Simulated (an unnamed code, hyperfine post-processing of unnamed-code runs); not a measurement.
# Reading the 31P spectrum of LiFePO4

Calculated values: DFT, PBEsol+U, plane-wave PAW, default files (PAW set soft_2), collinear spin, scalar-relativistic (unnamed code), contact and point-dipole shifts scaled to 298 K with Θ = 0 K (a pure Curie law); spin-only moments, above the ordering temperature.

```
Fe P O Li
1.0
     7.56094   -2.84473    0.00000
     7.56094    2.84473    0.00000
    -4.63624    0.00000    6.97300
Fe P O Li
4 4 16 4
Direct
  0.37499 0.37499 0.55452
  0.62501 0.62501 0.44548
  0.87505 0.87505 0.05460
  0.12495 0.12495 0.94540
  0.62501 0.62501 0.77019
  0.12498 0.12498 0.27010
  0.37499 0.37499 0.22981
  0.87502 0.87502 0.72990
  0.52516 0.52516 0.77910
  0.02514 0.02514 0.27904
  0.72485 0.72485 0.97880
  0.22482 0.22482 0.47870
  0.27515 0.27515 0.02120
  0.77518 0.77518 0.52130
  0.47484 0.47484 0.22090
  0.97486 0.97486 0.72096
  0.09389 0.65616 0.84248
  0.59385 0.15611 0.34238
  0.34384 0.90611 0.15752
  0.84389 0.40615 0.65762
  0.65616 0.09389 0.84248
  0.15611 0.59385 0.34238
  0.90611 0.34384 0.15752
  0.40615 0.84389 0.65762
  0.50000 0.50000 0.00000
  0.00000 0.00000 0.50000
  0.74998 0.74998 0.25002
  0.25002 0.25002 0.74998
```

31P MAS at 11.7 T (201.8 MHz), 40 kHz, 298 K; contact and dipolar shift alone, no orbital or quadrupolar part; lines under 1.5 % of the strongest are left out. Lines of the NMR spectrum (strongest = 100):

```
position (ppm)  intensity
        3804.1        5.8
        4002.2         26
        4200.4         47
        4398.6        100
        4596.8         81
        4794.9         15
        4993.1        3.0
```

**Question.** Which lines are isotropic ones rather than spinning sidebands, and which P atoms give them?

Sidebands are spaced by 198 ppm (the spinning rate over the resonance of 201.8 MHz). An isotropic line need not be the tallest: it is the area-weighted centre of its own family of sidebands, and the one that stays put when the rate is changed. Isotropic shifts: 4399 ppm for atom 5 and the 3 atoms equivalent to it (3 Fe through links of 92° (2) and 126° (2)), reduced anisotropy -508 ppm.

Run time: 24 s on 8 threads of Intel Xeon 6975P-C (Granite Rapids), shared host (unnamed code, SCF and fields at the nuclei, PBEsol+U, spin-polarised, LiFePO4, 28 atoms, k-mesh 5×5×4, cutoff 420 eV).

[Logs are printed without paths, hosts, clocks, repeated set-up lines and the standing remarks that a program may print on its own settings, such as how far it seeks lower states.]

[Hosts, paths, dates, database ids (printed as entryN), source tags and the programs' standing remarks are cut or masked in the printed files.]
